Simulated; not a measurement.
# From LDA to G0W0: Sr2Ta2O7 (Cmcm)

Wanted: the gap of Sr2Ta2O7 (Cmcm) with a many-body correction, and the time that it takes.

Method: LDA, then G0W0 on it, plane waves, PAW.

This is a report of a sequence of runs, with most program output left out.

In doubt: masses and optical values from hybrid runs of this build are listed as unsure (in some of the runs), which bears on the screening that GW takes from such a start.

### Step 1. The structure

It takes space group Cmcm (No. 63, orthorhombic). Conventional cell: a = 3.961 Å, b = 27.373 Å, c = 5.711 Å, α = 90.00°, β = 90.00°, γ = 90.00°. Nearest to Sr lie 6 O at 2.49 to 2.58 Å. Nearest to Sr lie 12 O at 2.62 to 2.86 Å. Nearest to Ta lie 6 O at 1.87 to 2.15 Å. Nearest to Ta lie 6 O at 1.91 to 2.07 Å. Nearest to O lie 2 Ta at 2.07 Å and 4 Sr at 2.84 Å. Nearest to O lie 2 Ta at 1.99 Å and 3 Sr at 2.73 to 2.86 Å. Farther neighbours and most contacts between anions are not listed.

The cell and positions are those that the Materials Project relaxed with its own functionals (PBE, PBE+U or r2SCAN), kept fixed. Spin-orbit coupling is left out unless a step names it. The default PAW set here is soft_2. Its files were made with PBE.

### Step 2. Bands along the symmetry lines

Levels along a band path and on the mesh show where this functional puts the band edges.

This step: DFT, LDA, plane waves, PAW.

input.yaml reads:

```yaml
crystal:
  lattice:
    - [1.98040119, -13.6865885, 0.0]
    - [1.98040119, 13.6865885, 0.0]
    - [0.0, 0.0, 5.7114251]
  atoms:
    - { symbol: Sr, position: [0.28630084, 0.71369916, 0.75] }
    - { symbol: Sr, position: [0.71369916, 0.28630084, 0.25] }
    - { symbol: Sr, position: [0.44684556, 0.55315444, 0.25] }
    - { symbol: Sr, position: [0.55315444, 0.44684556, 0.75] }
    - { symbol: Ta, position: [0.84052799, 0.15947201, 0.25] }
    - { symbol: Ta, position: [0.15947201, 0.84052799, 0.75] }
    - { symbol: Ta, position: [0.94508996, 0.05491004, 0.75] }
    - { symbol: Ta, position: [0.05491004, 0.94508996, 0.25] }
    - { symbol: O, position: [0.0, 0.0, 0.0] }
    - { symbol: O, position: [0.0, 0.0, 0.5] }
    - { symbol: O, position: [0.54672489, 0.45327511, 0.25] }
    - { symbol: O, position: [0.45327511, 0.54672489, 0.75] }
    - { symbol: O, position: [0.90089705, 0.09910295, 0.0081092] }
    - { symbol: O, position: [0.09910295, 0.90089705, 0.9918908] }
    - { symbol: O, position: [0.09910295, 0.90089705, 0.5081092] }
    - { symbol: O, position: [0.90089705, 0.09910295, 0.4918908] }
    - { symbol: O, position: [0.79384552, 0.20615448, 0.48829209] }
    - { symbol: O, position: [0.20615448, 0.79384552, 0.51170791] }
    - { symbol: O, position: [0.20615448, 0.79384552, 0.98829209] }
    - { symbol: O, position: [0.79384552, 0.20615448, 0.01170791] }
    - { symbol: O, position: [0.35098329, 0.64901671, 0.25] }
    - { symbol: O, position: [0.64901671, 0.35098329, 0.75] }
kpoints:
  mp_grid: { grid: [6, 6, 4] }
  band_path:
    path:
      - [[0.0, 0.0, 0.0], [-0.5, 0.5, 0.0], [-0.25523427, 0.74476573, 0.0]]
      - [[0.25523427, 0.25523427, 0.0], [0.0, 0.0, 0.0], [0.0, 0.0, 0.5], [0.25523427, 0.25523427, 0.5]]
      - [[-0.25523427, 0.74476573, 0.5], [-0.5, 0.5, 0.5], [-0.5, 0.5, 0.0]]
      - [[0.0, 0.0, 0.0], [0.0, 0.5, 0.0], [0.0, 0.5, 0.5], [0.0, 0.0, 0.5], [-0.5, 0.5, 0.5]]
    npoints: 10
hamiltonian:
  xc: lda
scf:
  occupations: { method: fermi_dirac, width: 0.02 }
  n_extra_bands: 11
output:
  eigenvalues: true
```

Started as:

```bash
> dft run input.yaml --threads 24 --pin off --max-ram 82944MiB --backend cuda --events-out ev --progress --plain --runs-dir out --devices 1 --max-vram 78GiB
```

Wall time 3.6 s (1 × NVIDIA GB200 (shared by 2 runs) with 24 threads of Arm Neoverse V2, shared host); peak memory 1.1 GiB.

Numbers from this step:

* filled bands: 88
* gap: 2.900 eV
* valence top at: Γ
* conduction bottom at: Γ
* least direct gap: 2.900 eV

Over mesh and path the gap is 2.900 eV, direct, at k = Γ.

The electronic bands at the labelled points (eV, zero at the top of the highest nominally filled band):

```
     point  band 85  band 86  band 87  band 88  band 89  band 90  band 91  band 92
         Γ    -0.54    -0.53    -0.40     0.00     2.90     3.31     3.32     3.68
   halfway    -0.65    -0.51    -0.30    -0.03     2.94     3.32     3.35     3.59
         Y    -0.65    -0.51    -0.21    -0.08     2.98     3.32     3.39     3.51
   halfway    -0.57    -0.50    -0.29    -0.05     3.49     3.79     4.10     4.20
        C0    -0.20    -0.16    -0.09    -0.03     3.59     4.45     4.97     5.07
jump to Σ0    -0.20    -0.16    -0.09    -0.03     3.59     4.45     4.97     5.07
   halfway    -0.60    -0.46    -0.45    -0.01     3.42     3.86     4.16     4.28
         Γ    -0.54    -0.53    -0.40     0.00     2.90     3.31     3.32     3.68
   halfway    -0.79    -0.71    -0.52    -0.22     3.09     3.31     3.68     3.90
         Z    -0.81    -0.81    -0.58    -0.58     3.24     3.24     3.87     3.87
   halfway    -0.69    -0.69    -0.46    -0.46     4.04     4.04     4.39     4.39
        A0    -0.32    -0.32    -0.18    -0.18     4.96     4.96     5.12     5.12
jump to E0    -0.32    -0.32    -0.18    -0.18     4.96     4.96     5.12     5.12
   halfway    -0.70    -0.70    -0.50    -0.50     3.98     3.98     4.33     4.33
         T    -0.87    -0.87    -0.65    -0.65     3.26     3.26     3.79     3.79
   halfway    -0.79    -0.61    -0.49    -0.29     3.09     3.24     3.82     3.93
         Y    -0.65    -0.51    -0.21    -0.08     2.98     3.32     3.39     3.51
 jump to Γ    -0.54    -0.53    -0.40     0.00     2.90     3.31     3.32     3.68
   halfway    -0.61    -0.48    -0.41    -0.01     3.42     3.83     4.12     4.25
         S    -0.20    -0.16    -0.09    -0.02     3.58     4.46     4.97     5.07
   halfway    -0.31    -0.26    -0.19    -0.10     4.11     4.69     5.06     5.09
         R    -0.32    -0.32    -0.18    -0.18     4.96     4.96     5.13     5.13
   halfway    -0.69    -0.69    -0.47    -0.47     4.01     4.01     4.36     4.36
         Z    -0.81    -0.81    -0.58    -0.58     3.24     3.24     3.87     3.87
   halfway    -0.82    -0.82    -0.61    -0.61     3.25     3.25     3.83     3.83
         T    -0.87    -0.87    -0.65    -0.65     3.26     3.26     3.79     3.79
```

### Step 3. The quasiparticle correction

G0W0 replaces the xc potential by a self-energy built once from the orbitals of the start. Levels are corrected in the window of bands that the input names, at points of the mesh.

This step: G0W0 on LDA, plane waves, PAW.

input.yaml, as its differences from that of step 2:

```diff
@@ -29,10 +29,3 @@
 kpoints:
-  mp_grid: { grid: [6, 6, 4] }
-  band_path:
-    path:
-      - [[0.0, 0.0, 0.0], [-0.5, 0.5, 0.0], [-0.25523427, 0.74476573, 0.0]]
-      - [[0.25523427, 0.25523427, 0.0], [0.0, 0.0, 0.0], [0.0, 0.0, 0.5], [0.25523427, 0.25523427, 0.5]]
-      - [[-0.25523427, 0.74476573, 0.5], [-0.5, 0.5, 0.5], [-0.5, 0.5, 0.0]]
-      - [[0.0, 0.0, 0.0], [0.0, 0.5, 0.0], [0.0, 0.5, 0.5], [0.0, 0.0, 0.5], [-0.5, 0.5, 0.5]]
-    npoints: 10
+  mp_grid: { grid: [4, 4, 2] }
 hamiltonian:
@@ -40,5 +33,8 @@
 scf:
-  occupations: { method: fermi_dirac, width: 0.02 }
-  n_extra_bands: 11
-output:
-  eigenvalues: true
+  occupations: { method: fixed }
+gw:
+  n_empty_bands: 924
+  ecut_chi: 120.0
+  qp_bands: [v4, c4]
+  qp_kpoints: band_edges
+  screening: { model: contour_deformation }
```

It took 65 s on 1 × NVIDIA GB200 (shared by 2 runs) with 24 threads; peak memory 4.6 GiB.

Numbers from this step:

```yaml
bands_summed: 1012
rpa_eps_infinity_on_this_mesh_eigenvalues: 4.120, 4.459, 4.702
plane_waves_in_the_screening_matrix: 925
q_points_in_the_mesh: 32
g0w0_gap_over_the_corrected_points: 4.584 eV
k_of_the_valence_top: 0, 0, 0
k_of_the_conduction_bottom: 0, 0, 0
starting_gap_on_the_mesh: 2.893 eV
z_at_the_valence_top: 0.7448
z_at_the_conduction_bottom: 0.8021
least_direct_g0w0_gap_over_the_corrected_points: 4.584 eV
```

Over all 14 irreducible mesh points the G0W0 gap is 4.584 eV, direct, at k = Γ. The LDA gap of this run on the mesh is 2.893 eV. The two states that bound the G0W0 gap lie that far apart at the start, so the correction of the gap is 4.584 − 2.893 = +1.691 eV. The start of this run differs from the step before in mesh (6×6×4 and 4×4×2).

Labels follow the order of the start: v1 is the top filled band, c1 the lowest empty one; levels that stay degenerate share a row, the window can cut a multiplet, doubted levels are not marked in this list, bands outside the window were not corrected, and the list may be a part of the corrected levels. Levels before and after the correction, in eV, zero at the valence-band top of each column:

```
           conduction bottom  valence top
Kohn-Sham               2.89         0.00
     G0W0               4.58         0.00
```

```
           level  occupation  energy (eV)
Kohn-Sham   Γ v4           2       -0.549
Kohn-Sham   Γ v3           2       -0.528
Kohn-Sham   Γ v2           2       -0.401
Kohn-Sham   Γ v1           2        0.000
Kohn-Sham   Γ c1           0        2.893
Kohn-Sham   Γ c2           0        3.305
Kohn-Sham   Γ c3           0        3.313
Kohn-Sham   Γ c4           0        3.669
     G0W0   Γ v4           2       -0.617
     G0W0   Γ v3           2       -0.565
     G0W0   Γ v2           2       -0.450
     G0W0   Γ v1           2        0.000
     G0W0   Γ c1           0        4.584
     G0W0   Γ c2           0        5.003
     G0W0   Γ c3           0        5.020
     G0W0   Γ c4           0        5.434
```

The parts of the quasiparticle energy for the two states that bound the G0W0 gap, in eV on the run's own scale (QP = start + Σx + Σc − Vxc, with Σc at the quasiparticle energy):

```
             edge  k  band   start       Σx      Σc      Vxc      Z      QP
      valence top  Γ    88   7.972  −25.908   4.528  −20.924  0.745   7.516
conduction bottom  Γ    89  10.865  −13.314  −4.255  −18.803  0.802  12.100
```

### Step 4. Spin-orbit coupling

This run has two-component orbitals with spin-orbit coupling.

This step: DFT, LDA with spin-orbit coupling, plane waves, PAW.

input.yaml, as its differences from that of step 3:

```diff
@@ -29,3 +29,14 @@
 kpoints:
-  mp_grid: { grid: [4, 4, 2] }
+  mp_grid: { grid: [6, 6, 4] }
+  band_path:
+    path:
+      - [0.0, 0.0, 0.0]
+      - [-0.5, 0.5, 0.0]
+      - [-0.25523427, 0.74476573, 0.0]
+      - [0.25523427, 0.25523427, 0.0]
+      - [0.0, 0.0, 0.5]
+      - [0.25523427, 0.25523427, 0.5]
+      - [-0.25523427, 0.74476573, 0.5]
+      - [-0.5, 0.5, 0.5]
+    npoints: 1
 hamiltonian:
@@ -34,7 +45,7 @@
   occupations: { method: fixed }
-gw:
-  n_empty_bands: 924
-  ecut_chi: 120.0
-  qp_bands: [v4, c4]
-  qp_kpoints: band_edges
-  screening: { model: contour_deformation }
+  n_extra_bands: 22
+magnetization:
+  noncollinear: true
+  spin_orbit: true
+output:
+  eigenvalues: true
```

Run time: 5.7 s. Hardware: 1 × NVIDIA GB200 (shared by 2 runs) with 24 threads; peak memory 2 GiB; 63 s of CPU time.

This step gave:

```
gap                  : 2.864 eV
valence top at       : Γ
conduction bottom at : Γ
least direct gap     : 2.864 eV
```

Over mesh and listed points the gap is 2.864 eV, direct, at k = Γ. LDA+SOC against LDA: 2.864 − 2.900 = −0.036 eV, with the same mesh, set of files (read in its fully relativistic form for the spin-orbit run) and cutoff, and both edges at the same k points. The spin-orbit run sees mesh and listed points alone, so its gap is an upper bound: the coupling can move an edge off these points, and the change over the zone, its sign included where it is small, is not known.

### Step 5. Side by side

Each gap is the least one over the points named; times are wall times on shared hosts, not benchmarks. A G0W0 time includes the run's own self-consistent start. Runs with listed points see these and the mesh alone, so an edge that moves elsewhere is missed. Rows marked * are further runs, not shown as steps, whose inputs differ from the G0W0 step on the same start in the columns given; solver thresholds can differ too.

```
    level   mesh       files, cutoff   bands summed, screening                          points  gap (eV)             valence top  conduction bottom  least direct gap (eV)   time
      LDA  6×6×4  soft_2 PAW, 420 eV                         -                   mesh and path     2.900                       Γ                  Γ                  2.900  3.6 s
  LDA+SOC  6×6×4  soft_2 PAW, 420 eV                         -          mesh and listed points     2.864                       Γ                  Γ                  2.864  5.7 s
G0W0@LDA*  4×4×2  soft_2 PAW, 420 eV                239, 36 eV  all 14 irreducible mesh points     4.928                       Γ                  Γ                  4.928   13 s
G0W0@LDA*  4×4×2  soft_2 PAW, 420 eV                517, 72 eV  all 14 irreducible mesh points     4.592                       Γ                  Γ                  4.592   29 s
 G0W0@LDA  4×4×2  soft_2 PAW, 420 eV              1012, 120 eV  all 14 irreducible mesh points     4.584                       Γ                  Γ                  4.584   65 s
G0W0@LDA*  2×2×2  soft_2 PAW, 420 eV                517, 72 eV   all 6 irreducible mesh points     4.570  (0.000, -0.500, 0.000)                  Γ                  4.573  6.3 s
G0W0@LDA*  4×4×2  soft_2 PAW, 420 eV  517, 72 eV, plasmon pole  all 14 irreducible mesh points     4.619                       Γ                  Γ                  4.619   36 s
```

### Step 6. Summary of results

| Property | Result |
| --- | --- |
| LDA gap over mesh and path | 2.900 eV, direct, at k = Γ |
| G0W0@LDA gap over all 14 irreducible mesh points | 4.584 eV, direct, at k = Γ |
| LDA+SOC gap over mesh and listed points | 2.864 eV |
| GW settings | 4×4×2 mesh, 924 empty bands, screening to 120 eV |
| known limits | finite bands, screening cutoff and k mesh; no spin-orbit coupling in G0W0; screening cutoff under 40 eV in some runs; crude mesh |

Over all 14 irreducible mesh points the G0W0 gap is 4.584 eV, direct, at k = Γ. The LDA gap of this run on the mesh is 2.893 eV. The two states that bound the G0W0 gap lie that far apart at the start, so the correction of the gap is 4.584 − 2.893 = +1.691 eV. The valence state moves by 7.516 − 7.972 = −0.456 eV and the conduction state by 12.100 − 10.865 = +1.235 eV, on the run's own scale; with 239 bands the edge states move by −0.161 and +1.875 eV, so the split between the edges depends on the bands and cutoff. Both edges that LDA shows over mesh and path lie at k points where levels were corrected. Levels at other points were not corrected, so a lower G0W0 gap elsewhere in the zone is not ruled out. From 239 bands and 36 eV to 1012 bands and 120 eV the gap moves by 4.584 − 4.928 = −0.344 eV (rung by rung 4.928, 4.592, 4.584 eV); bands and screening cutoff rise together, so their parts are not told apart. A line in one over the bands through the two highest rungs gives 4.584 + (4.584 − 4.592) × 517 / (1012 − 517) = 4.576 eV, and through the pair below 4.592 + (4.592 − 4.928) × 239 / (517 − 239) = 4.303 eV. The two differ by 0.273 eV, not under the 0.030 eV asked, so the law does not hold well over these rungs and the limit is not known. With the 2×2×2 mesh in place of the 4×4×2 mesh and all else as in the G0W0@LDA row with 517 bands, the gap differs by 4.570 − 4.592 = −0.022 eV, and that of the start by 2.889 − 2.893 = −0.004 eV; an edge lies at another k point, so this need not be the shift of one pair of states. With the plasmon pole model in place of the contour deformation model and all else as in the G0W0@LDA row with 517 bands, the gap differs by 4.619 − 4.592 = +0.027 eV. G0W0 on other starts in this series, not shown as steps and not all at these settings: 5.078 eV on HSE06 (4×4×2, soft_2 PAW, 517 bands, 72 eV) and 5.296 eV on PBE0 (4×4×2, soft_2 PAW, 517 bands, 72 eV). LDA+SOC against LDA: 2.864 − 2.900 = −0.036 eV, with the same mesh, set of files (read in its fully relativistic form for the spin-orbit run) and cutoff, and both edges at the same k points. The spin-orbit run sees mesh and listed points alone, so its gap is an upper bound: the coupling can move an edge off these points, and the change over the zone, its sign included where it is small, is not known. What spin-orbit coupling does to the G0W0 levels was not computed, so no sum with the G0W0 gap is formed. The G0W0 runs are scalar-relativistic. G0W0@LDA runs of this series with other atomic data on the same mesh, not shown as steps, give 4.620 eV (hard PAW, 930 eV, 545 bands, screening to 72 eV; the table's row with the same empty bands and screening cutoff has 4.592 eV); where bands and cutoffs differ too, the part of the files is not isolated. A screening cutoff under 40 eV is crude: G0W0@LDA with 239 bands at 36 eV. The 2×2×2 mesh is crude for this cell: the images of its supercell lie only 8 Å apart.

[Paths, hosts, dates, memory and timing lines, banners, echoed tables and standing remarks are left out of the program output.]

[Logs are printed without paths, hosts, clocks, repeated set-up lines and the standing remarks that a program may print on its own settings, such as how far it seeks lower states.]

[Runs of the session that timed out or met a known fault of the program may be left out.]

[Cells called generated may have been cut or substituted from an entry of the Crystallography Open Database or the Materials Project.]

[Hosts, paths, dates, database ids (printed as entryN), source tags and the programs' standing remarks are cut or masked in the printed files.]

[Where an RPA ε∞ is given, it is that of the G0W0 mesh and is not shown converged in it. Names of k-points follow the symmetry that the program found, which can be lower than the space group named. Band edges on a path are those of the sampled points; other points can move an edge, and change direct to indirect where valleys lie close.]

[Hybrid gaps are those of their k-mesh and are not shown converged in it.]
